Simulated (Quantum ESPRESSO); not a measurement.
# SiC (Moissanite 3C): what a setting does to the phonons, part 6 of 8

Aim: how the phonons of SiC (Moissanite 3C) move with one setting, and at what cost.

Quantum ESPRESSO 7.5; DFT LDA, scalar-relativistic, plane waves, PseudoDojo norm-conserving pseudopotentials.

So far. Step 39 (Linear response at Γ, ecutrho 656 Ry): The highest optical mode without the LO-TO term lies at 798.3 cm⁻¹, +0.0 from the run before. The relaxed cell has a = 4.325 Å (conventional setting).

## (41) Linear response at Γ, ecutrho 820 Ry

It starts from a fresh copy of the ground state of step 40.

Input file ph.in:

```
phonons
&INPUTPH
  prefix = 'x'
  outdir = './tmp'
  fildyn = 's.dyn'
  tr2_ph = 1.0d-18
  epsil  = .true.
/
0.000000000000 0.000000000000 0.000000000000
```

Command:

```bash
> OMP_NUM_THREADS=1 mpirun -n 4 ph.x -nk 4 -in ph.in > ph.out
```

The log of the run:

```text
[banners, grids, parts of the stress and lines that vanish by symmetry left out]
[banner, memory and clock lines left out]
Program PHONON v.7.5

[...]
Exchange-correlation= PW
                           (   1   4   0   0   0   0   0)
[...]
kinetic-energy cut-off    =      82.0000  Ry
     charge density cut-off    =     820.0000  Ry
     convergence threshold     =      1.0E-18
[...]
Exchange-correlation= PW
                           (   1   4   0   0   0   0   0)
[...]
q = (   0.0000000   0.0000000   0.0000000 )
     25 Sym.Ops. (with q -> -q+G )
     G cutoff =  693.8132  (  54193 G-vectors)     FFT grid: ( 54, 54, 54)
     G cutoff =  277.5253  (  13731 G-vectors)  smooth grid: ( 36, 36, 36)
     number of k points=    72
[...]
Mode symmetry, T_d (-43m)  point group:
[...]
Dielectric constant
[...]
End of electric fields calculation
          Dielectric constant in cartesian axis
[...]
Ey  (       -0.00000        2.72210        0.00000 )
      Ez  (       -0.00000        0.00000        2.72210 )
           atom    2  C     Mean Z*:       -2.72355
      Ex  (       -2.72355        0.00000       -0.00000 )
      Ey  (        0.00000       -2.72355        0.00000 )
      Ez  (       -0.00000       -0.00000       -2.72355 )
          Effective charges Sum: Mean:       -0.00145
[...]
Effective charges (d Force / dE) in cartesian axis with asr applied:
           atom    1  Si    Mean Z*:        2.72283
[...]
atom    2  C     Mean Z*:       -2.72283
[...]
q = (    0.000000000   0.000000000   0.000000000 )
[...]
freq (    1) =      -0.033355 [THz] =      -1.112599 [cm-1]
     freq (    2) =      -0.033355 [THz] =      -1.112599 [cm-1]
     freq (    3) =      -0.033355 [THz] =      -1.112599 [cm-1]
     freq (    4) =      23.933136 [THz] =     798.323484 [cm-1]
     freq (    5) =      23.933136 [THz] =     798.323484 [cm-1]
     freq (    6) =      23.933136 [THz] =     798.323484 [cm-1]
[...]
Mode symmetry, T_d (-43m)  point group:
     freq (   1-   3) =         -1.1  [cm-1]   --> T_2  G_15 P_4   I+R
     freq (   4-   6) =        798.3  [cm-1]   --> T_2  G_15 P_4   I+R
```

The job ended after 34 s (4 MPI ranks of Intel Xeon 6975P-C (Granite Rapids), shared host; 2.3 min of CPU time).

The highest optical mode without the LO-TO term lies at 798.3 cm⁻¹, +0.0 from the run before.

## (42) Self-consistent run for the response, ecutrho 984 Ry

Input file scf.in:

```
&CONTROL
  calculation = 'scf'
  prefix      = 'x'
  outdir      = './tmp'
  pseudo_dir  = './pseudo'
  tprnfor     = .true.
  tstress     = .true.
/
&SYSTEM
  ibrav       = 0
  nat         = 2
  ntyp        = 2
  ecutwfc     = 82.0
  ecutrho     = 984.0
  occupations = 'fixed'
  nbnd        = 6
/
&ELECTRONS
  conv_thr         = 1.0d-12
  mixing_beta      = 0.7
  electron_maxstep = 100
/
ATOMIC_SPECIES
 Si     28.0850  Si.upf
 C      12.0110  C.upf
CELL_PARAMETERS angstrom
    -2.162620712    0.000000000    2.162620712
     0.000000000    2.162620712    2.162620712
    -2.162620712    2.162620712    0.000000000
ATOMIC_POSITIONS crystal
 Si     0.000000000   0.000000000   0.000000000
 C      0.250000000   0.250000000   0.250000000
K_POINTS automatic
 12 12 12 0 0 0
```

Command:

```bash
> OMP_NUM_THREADS=1 mpirun -n 4 pw.x -nk 4 -in scf.in > scf.out
```

The log of the run:

```text
[banners, grids, parts of the stress and lines that vanish by symmetry left out]
[banner, memory and clock lines left out]
Program PWSCF v.7.5

[...]
kinetic-energy cutoff     =      82.0000  Ry
     charge density cutoff     =     984.0000  Ry
     scf convergence threshold =      1.0E-12
[...]
Exchange-correlation= SLA  PW   NOGX NOGC
                           (   1   4   0   0   0   0   0)
[...]
24 Sym. Ops. (no inversion) found
[...]
number of k points=    72
[...]
c_bands:  1 eigenvalues not converged
[...]
End of self-consistent calculation
[...]
highest occupied, lowest unoccupied level (ev):     9.5377   10.8482
!    total energy              =     -20.63379392 Ry
[...]
convergence has been achieved in  13 iterations
[...]
atom    1 type  1   force =    -0.00000000   -0.00000000    0.00000000
     atom    2 type  2   force =    -0.00000000   -0.00000000   -0.00000000
     Total force =     0.000000     Total SCF correction =     0.000000
[...]
total   stress  (Ry/bohr**3)                   (kbar)     P=       -0.16
[...]
XML data file, charge density, pseudopotentials, collected wavefunctions
```

Run time: 4.7 s. Hardware: 4 MPI ranks.

## (43) Zone-centre response, ecutrho 984 Ry

It starts from a fresh copy of the ground state of step 42.

ph.in is that of step 41.

Command:

```bash
> OMP_NUM_THREADS=1 mpirun -n 4 ph.x -nk 4 -in ph.in > ph.out
```

The log of the run:

```text
[banners, grids, parts of the stress and lines that vanish by symmetry left out]
[banner, memory and clock lines left out]
Program PHONON v.7.5

[...]
Exchange-correlation= PW
                           (   1   4   0   0   0   0   0)
[...]
kinetic-energy cut-off    =      82.0000  Ry
     charge density cut-off    =     984.0000  Ry
     convergence threshold     =      1.0E-18
[...]
Exchange-correlation= PW
                           (   1   4   0   0   0   0   0)
[...]
q = (   0.0000000   0.0000000   0.0000000 )
     25 Sym.Ops. (with q -> -q+G )
     G cutoff =  832.5758  (  70985 G-vectors)     FFT grid: ( 60, 60, 60)
     G cutoff =  277.5253  (  13731 G-vectors)  smooth grid: ( 36, 36, 36)
     number of k points=    72
[...]
Mode symmetry, T_d (-43m)  point group:
[...]
Dielectric constant
[...]
End of electric fields calculation
          Dielectric constant in cartesian axis
[...]
Ey  (        0.00000        2.72210       -0.00000 )
      Ez  (       -0.00000       -0.00000        2.72210 )
           atom    2  C     Mean Z*:       -2.72355
      Ex  (       -2.72355        0.00000       -0.00000 )
      Ey  (        0.00000       -2.72355       -0.00000 )
      Ez  (       -0.00000       -0.00000       -2.72355 )
          Effective charges Sum: Mean:       -0.00145
[...]
Effective charges (d Force / dE) in cartesian axis with asr applied:
           atom    1  Si    Mean Z*:        2.72283
[...]
atom    2  C     Mean Z*:       -2.72283
[...]
q = (    0.000000000   0.000000000   0.000000000 )
[...]
freq (    1) =      -0.033356 [THz] =      -1.112634 [cm-1]
     freq (    2) =      -0.033356 [THz] =      -1.112634 [cm-1]
     freq (    3) =      -0.033356 [THz] =      -1.112634 [cm-1]
     freq (    4) =      23.933136 [THz] =     798.323484 [cm-1]
     freq (    5) =      23.933136 [THz] =     798.323484 [cm-1]
     freq (    6) =      23.933136 [THz] =     798.323484 [cm-1]
[...]
Mode symmetry, T_d (-43m)  point group:
     freq (   1-   3) =         -1.1  [cm-1]   --> T_2  G_15 P_4   I+R
     freq (   4-   6) =        798.3  [cm-1]   --> T_2  G_15 P_4   I+R
```

Run time: 35 s. Hardware: 4 MPI ranks; 2.3 min of CPU time.

The highest optical mode without the LO-TO term lies at 798.3 cm⁻¹, +0.0 from the run before.

## (44) The series together: ecutrho/ecutwfc

No sum rule. Series, by row:

| ecutrho/ecutwfc | mode 1 (cm⁻¹) | mode 2 (cm⁻¹) | mode 3 (cm⁻¹) | mode 4 (cm⁻¹) | mode 5 (cm⁻¹) | mode 6 (cm⁻¹) | mean ε∞ | pressure (GPa) | CPU time (s) |
| --- | --- | --- | --- | --- | --- | --- | --- | --- | --- |
| 4 | -1.11 | -1.11 | -1.11 | 798.3 | 798.3 | 798.3 | 6.878 | -0.02 | 132.2 |
| 6 | -1.11 | -1.11 | -1.11 | 798.3 | 798.3 | 798.3 | 6.878 | -0.02 | 138 |
| 8 | -1.12 | -1.12 | -1.12 | 798.3 | 798.3 | 798.3 | 6.878 | -0.02 | 144 |
| 10 | -1.11 | -1.11 | -1.11 | 798.3 | 798.3 | 798.3 | 6.878 | -0.02 | 153.6 |
| 12 | -1.11 | -1.11 | -1.11 | 798.3 | 798.3 | 798.3 | 6.878 | -0.02 | 157.6 |

Shifts of the modes along the series. The frequency less that of the tightest run, optical mode 1 stays at 0 cm⁻¹ for ecutrho/ecutwfc from 4 to 12.

The optical modes lie up to 0.0 cm⁻¹ from the reference run of the series, and 0.00 cm⁻¹ in the run next to it. These are the frequencies of ph.x before the sum rule.

## (45) Self-consistent run for the response, conv_thr 0.0001 Ry

Edit scf.in of step 42 so:

```diff
@@ -13,3 +13,2 @@
   ecutwfc     = 82.0
-  ecutrho     = 984.0
   occupations = 'fixed'
@@ -18,3 +17,3 @@
 &ELECTRONS
-  conv_thr         = 1.0d-12
+  conv_thr         = 1.0d-04
   mixing_beta      = 0.7
```

Command:

```bash
> OMP_NUM_THREADS=1 mpirun -n 4 pw.x -nk 4 -in scf.in > scf.out
```

The log of the run:

```text
[banners, grids, parts of the stress and lines that vanish by symmetry left out]
[banner, memory and clock lines left out]
Program PWSCF v.7.5

[...]
kinetic-energy cutoff     =      82.0000  Ry
     charge density cutoff     =     328.0000  Ry
     scf convergence threshold =      1.0E-04
[...]
Exchange-correlation= SLA  PW   NOGX NOGC
                           (   1   4   0   0   0   0   0)
[...]
24 Sym. Ops. (no inversion) found
[...]
number of k points=    72
[...]
End of self-consistent calculation
[...]
highest occupied, lowest unoccupied level (ev):     9.5349   10.8478
!    total energy              =     -20.63375104 Ry
[...]
convergence has been achieved in   5 iterations
[...]
atom    1 type  1   force =    -0.00000000    0.00000000   -0.00000000
     atom    2 type  2   force =     0.00000000   -0.00000000    0.00000000
     Total force =     0.000000     Total SCF correction =     0.000000
[...]
total   stress  (Ry/bohr**3)                   (kbar)     P=        4.49
[...]
XML data file, charge density, pseudopotentials, collected wavefunctions
```

Run time: 2.4 s. Hardware: 4 MPI ranks.

## (46) Zone-centre response, conv_thr 0.0001 Ry

A loose ground state leaves noise in the wavefunctions that the response inherits.

It starts from a fresh copy of the ground state of step 45.

ph.in is that of step 43.

Command:

```bash
> OMP_NUM_THREADS=1 mpirun -n 4 ph.x -nk 4 -in ph.in > ph.out
```

The log of the run:

```text
[banners, grids, parts of the stress and lines that vanish by symmetry left out]
[banner, memory and clock lines left out]
Program PHONON v.7.5

[...]
Exchange-correlation= PW
                           (   1   4   0   0   0   0   0)
[...]
kinetic-energy cut-off    =      82.0000  Ry
     charge density cut-off    =     328.0000  Ry
     convergence threshold     =      1.0E-18
[...]
Exchange-correlation= PW
                           (   1   4   0   0   0   0   0)
[...]
q = (   0.0000000   0.0000000   0.0000000 )
     25 Sym.Ops. (with q -> -q+G )
     G cutoff =  277.5253  (  13731 G-vectors)     FFT grid: ( 36, 36, 36)
     number of k points=    72
[...]
Mode symmetry, T_d (-43m)  point group:
[...]
Dielectric constant
[...]
End of electric fields calculation
          Dielectric constant in cartesian axis
          (       6.864884512       0.000000000       0.000000000 )
[...]
Ey  (        0.00000        2.72956       -0.00000 )
      Ez  (        0.00000       -0.00000        2.72956 )
           atom    2  C     Mean Z*:       -2.72418
      Ex  (       -2.72418       -0.00000       -0.00000 )
      Ey  (       -0.00000       -2.72418       -0.00000 )
      Ez  (       -0.00000       -0.00000       -2.72418 )
          Effective charges Sum: Mean:        0.00539
[...]
Effective charges (d Force / dE) in cartesian axis with asr applied:
           atom    1  Si    Mean Z*:        2.72687
[...]
atom    2  C     Mean Z*:       -2.72687
[...]
q = (    0.000000000   0.000000000   0.000000000 )
[...]
freq (    1) =       3.852008 [THz] =     128.489168 [cm-1]
     freq (    2) =       3.852008 [THz] =     128.489168 [cm-1]
     freq (    3) =       3.852008 [THz] =     128.489168 [cm-1]
     freq (    4) =      24.787842 [THz] =     826.833395 [cm-1]
     freq (    5) =      24.787842 [THz] =     826.833395 [cm-1]
     freq (    6) =      24.787842 [THz] =     826.833395 [cm-1]
[...]
Mode symmetry, T_d (-43m)  point group:
     freq (   1-   3) =        128.5  [cm-1]   --> T_2  G_15 P_4   I+R
     freq (   4-   6) =        826.8  [cm-1]   --> T_2  G_15 P_4   I+R
```

Elapsed: 27 s, on 4 MPI ranks; 1.8 min of CPU time.

## (47) Self-consistent run for the response, conv_thr 1e-06 Ry

Edit scf.in of step 45 so:

```diff
@@ -17,3 +17,3 @@
 &ELECTRONS
-  conv_thr         = 1.0d-04
+  conv_thr         = 1.0d-06
   mixing_beta      = 0.7
```

Command:

```bash
> OMP_NUM_THREADS=1 mpirun -n 4 pw.x -nk 4 -in scf.in > scf.out
```

The log of the run:

```text
[banners, grids, parts of the stress and lines that vanish by symmetry left out]
[banner, memory and clock lines left out]
Program PWSCF v.7.5

[...]
kinetic-energy cutoff     =      82.0000  Ry
     charge density cutoff     =     328.0000  Ry
     scf convergence threshold =      1.0E-06
[...]
Exchange-correlation= SLA  PW   NOGX NOGC
                           (   1   4   0   0   0   0   0)
[...]
24 Sym. Ops. (no inversion) found
[...]
number of k points=    72
[...]
c_bands:  1 eigenvalues not converged
[...]
End of self-consistent calculation
[...]
highest occupied, lowest unoccupied level (ev):     9.5389   10.8482
!    total energy              =     -20.63379336 Ry
[...]
convergence has been achieved in   7 iterations
[...]
atom    1 type  1   force =    -0.00000000    0.00000000   -0.00000000
     atom    2 type  2   force =     0.00000000   -0.00000000    0.00000000
     Total force =     0.000000     Total SCF correction =     0.000000
[...]
total   stress  (Ry/bohr**3)                   (kbar)     P=       -0.76
[...]
XML data file, charge density, pseudopotentials, collected wavefunctions
```

Wall time 3.2 s (4 MPI ranks).

## (48) Zone-centre response, conv_thr 1e-06 Ry

It starts from a fresh copy of the ground state of step 47.

ph.in is that of step 46.

Command:

```bash
> OMP_NUM_THREADS=1 mpirun -n 4 ph.x -nk 4 -in ph.in > ph.out
```

The log of the run:

```text
[banners, grids, parts of the stress and lines that vanish by symmetry left out]
[banner, memory and clock lines left out]
Program PHONON v.7.5

[...]
Exchange-correlation= PW
                           (   1   4   0   0   0   0   0)
[...]
kinetic-energy cut-off    =      82.0000  Ry
     charge density cut-off    =     328.0000  Ry
     convergence threshold     =      1.0E-18
[...]
Exchange-correlation= PW
                           (   1   4   0   0   0   0   0)
[...]
q = (   0.0000000   0.0000000   0.0000000 )
     25 Sym.Ops. (with q -> -q+G )
     G cutoff =  277.5253  (  13731 G-vectors)     FFT grid: ( 36, 36, 36)
     number of k points=    72
[...]
Mode symmetry, T_d (-43m)  point group:
[...]
Dielectric constant
[...]
End of electric fields calculation
          Dielectric constant in cartesian axis
          (       6.881570889      -0.000000000      -0.000000000 )
[...]
Ey  (        0.00000        2.72095       -0.00000 )
      Ez  (        0.00000       -0.00000        2.72095 )
           atom    2  C     Mean Z*:       -2.72407
      Ex  (       -2.72407        0.00000        0.00000 )
      Ey  (        0.00000       -2.72407        0.00000 )
      Ez  (        0.00000        0.00000       -2.72407 )
          Effective charges Sum: Mean:       -0.00312
[...]
Effective charges (d Force / dE) in cartesian axis with asr applied:
           atom    1  Si    Mean Z*:        2.72251
[...]
atom    2  C     Mean Z*:       -2.72251
[...]
q = (    0.000000000   0.000000000   0.000000000 )
[...]
freq (    1) =      -1.388684 [THz] =     -46.321508 [cm-1]
     freq (    2) =      -1.388684 [THz] =     -46.321508 [cm-1]
     freq (    3) =      -1.388684 [THz] =     -46.321508 [cm-1]
     freq (    4) =      23.837166 [THz] =     795.122278 [cm-1]
     freq (    5) =      23.837166 [THz] =     795.122278 [cm-1]
     freq (    6) =      23.837166 [THz] =     795.122278 [cm-1]
[...]
Mode symmetry, T_d (-43m)  point group:
     freq (   1-   3) =        -46.3  [cm-1]   --> T_2  G_15 P_4   I+R
     freq (   4-   6) =        795.1  [cm-1]   --> T_2  G_15 P_4   I+R
```

Run time: 29 s. Hardware: 4 MPI ranks; 1.9 min of CPU time.

## (49) Ground state, conv_thr 1e-08 Ry

Edit scf.in of step 47 so:

```diff
@@ -17,3 +17,3 @@
 &ELECTRONS
-  conv_thr         = 1.0d-06
+  conv_thr         = 1.0d-08
   mixing_beta      = 0.7
```

Command:

```bash
> OMP_NUM_THREADS=1 mpirun -n 4 pw.x -nk 4 -in scf.in > scf.out
```

The log of the run:

```text
[banners, grids, parts of the stress and lines that vanish by symmetry left out]
[banner, memory and clock lines left out]
Program PWSCF v.7.5

[...]
kinetic-energy cutoff     =      82.0000  Ry
     charge density cutoff     =     328.0000  Ry
     scf convergence threshold =      1.0E-08
[...]
Exchange-correlation= SLA  PW   NOGX NOGC
                           (   1   4   0   0   0   0   0)
[...]
24 Sym. Ops. (no inversion) found
[...]
number of k points=    72
[...]
c_bands:  1 eigenvalues not converged
[...]
End of self-consistent calculation
[...]
highest occupied, lowest unoccupied level (ev):     9.5377   10.8482
!    total energy              =     -20.63379392 Ry
[...]
convergence has been achieved in  10 iterations
[...]
atom    1 type  1   force =    -0.00000000    0.00000000   -0.00000000
     atom    2 type  2   force =    -0.00000000    0.00000000    0.00000000
     Total force =     0.000000     Total SCF correction =     0.000000
[...]
total   stress  (Ry/bohr**3)                   (kbar)     P=       -0.14
[...]
XML data file, charge density, pseudopotentials, collected wavefunctions
```

The job ended after 3.6 s (4 MPI ranks; 13 s of CPU time).

## (50) Zone-centre response, conv_thr 1e-08 Ry

It starts from a fresh copy of the ground state of step 49.

ph.in is that of step 48.

Command:

```bash
> OMP_NUM_THREADS=1 mpirun -n 4 ph.x -nk 4 -in ph.in > ph.out
```

The log of the run:

```text
[banners, grids, parts of the stress and lines that vanish by symmetry left out]
[banner, memory and clock lines left out]
Program PHONON v.7.5

[...]
Exchange-correlation= PW
                           (   1   4   0   0   0   0   0)
[...]
kinetic-energy cut-off    =      82.0000  Ry
     charge density cut-off    =     328.0000  Ry
     convergence threshold     =      1.0E-18
[...]
Exchange-correlation= PW
                           (   1   4   0   0   0   0   0)
[...]
q = (   0.0000000   0.0000000   0.0000000 )
     25 Sym.Ops. (with q -> -q+G )
     G cutoff =  277.5253  (  13731 G-vectors)     FFT grid: ( 36, 36, 36)
     number of k points=    72
[...]
Mode symmetry, T_d (-43m)  point group:
[...]
Dielectric constant
[...]
End of electric fields calculation
          Dielectric constant in cartesian axis
          (       6.878394214       0.000000000       0.000000000 )
[...]
Ey  (        0.00000        2.72213        0.00000 )
      Ez  (       -0.00000        0.00000        2.72213 )
           atom    2  C     Mean Z*:       -2.72361
      Ex  (       -2.72361        0.00000       -0.00000 )
      Ey  (        0.00000       -2.72361        0.00000 )
      Ez  (       -0.00000        0.00000       -2.72361 )
          Effective charges Sum: Mean:       -0.00148
[...]
Effective charges (d Force / dE) in cartesian axis with asr applied:
           atom    1  Si    Mean Z*:        2.72287
[...]
atom    2  C     Mean Z*:       -2.72287
[...]
q = (    0.000000000   0.000000000   0.000000000 )
[...]
freq (    1) =       0.262857 [THz] =       8.767973 [cm-1]
     freq (    2) =       0.262857 [THz] =       8.767973 [cm-1]
     freq (    3) =       0.262857 [THz] =       8.767973 [cm-1]
     freq (    4) =      23.936893 [THz] =     798.448812 [cm-1]
     freq (    5) =      23.936893 [THz] =     798.448812 [cm-1]
     freq (    6) =      23.936893 [THz] =     798.448812 [cm-1]
[...]
Mode symmetry, T_d (-43m)  point group:
     freq (   1-   3) =          8.8  [cm-1]   --> T_2  G_15 P_4   I+R
     freq (   4-   6) =        798.4  [cm-1]   --> T_2  G_15 P_4   I+R
```

Run time: 30 s. Hardware: 4 MPI ranks; 2 min of CPU time.

## (51) Self-consistent run for the response, conv_thr 1e-10 Ry

Edit scf.in of step 49 so:

```diff
@@ -17,3 +17,3 @@
 &ELECTRONS
-  conv_thr         = 1.0d-08
+  conv_thr         = 1.0d-10
   mixing_beta      = 0.7
```

Command:

```bash
> OMP_NUM_THREADS=1 mpirun -n 4 pw.x -nk 4 -in scf.in > scf.out
```

The log of the run:

```text
[banners, grids, parts of the stress and lines that vanish by symmetry left out]
[banner, memory and clock lines left out]
Program PWSCF v.7.5

[...]
kinetic-energy cutoff     =      82.0000  Ry
     charge density cutoff     =     328.0000  Ry
     scf convergence threshold =      1.0E-10
[...]
Exchange-correlation= SLA  PW   NOGX NOGC
                           (   1   4   0   0   0   0   0)
[...]
24 Sym. Ops. (no inversion) found
[...]
number of k points=    72
[...]
c_bands:  1 eigenvalues not converged
[...]
End of self-consistent calculation
[...]
highest occupied, lowest unoccupied level (ev):     9.5377   10.8482
!    total energy              =     -20.63379392 Ry
[...]
convergence has been achieved in  13 iterations
[...]
atom    1 type  1   force =     0.00000000    0.00000000   -0.00000000
     atom    2 type  2   force =    -0.00000000   -0.00000000    0.00000000
     Total force =     0.000000     Total SCF correction =     0.000000
[...]
total   stress  (Ry/bohr**3)                   (kbar)     P=       -0.16
[...]
XML data file, charge density, pseudopotentials, collected wavefunctions
```

Elapsed: 4.2 s, on 4 MPI ranks.

[end of part 6 of 8]

[Host names and launcher messages were left out of these logs when they were recorded.]

[Logs are printed without paths, hosts, clocks, repeated set-up lines and the standing remarks that a program may print on its own settings, such as how far it seeks lower states.]

[Hosts, paths, dates, database ids (printed as entryN), source tags and the programs' standing remarks are cut or masked in the printed files.]
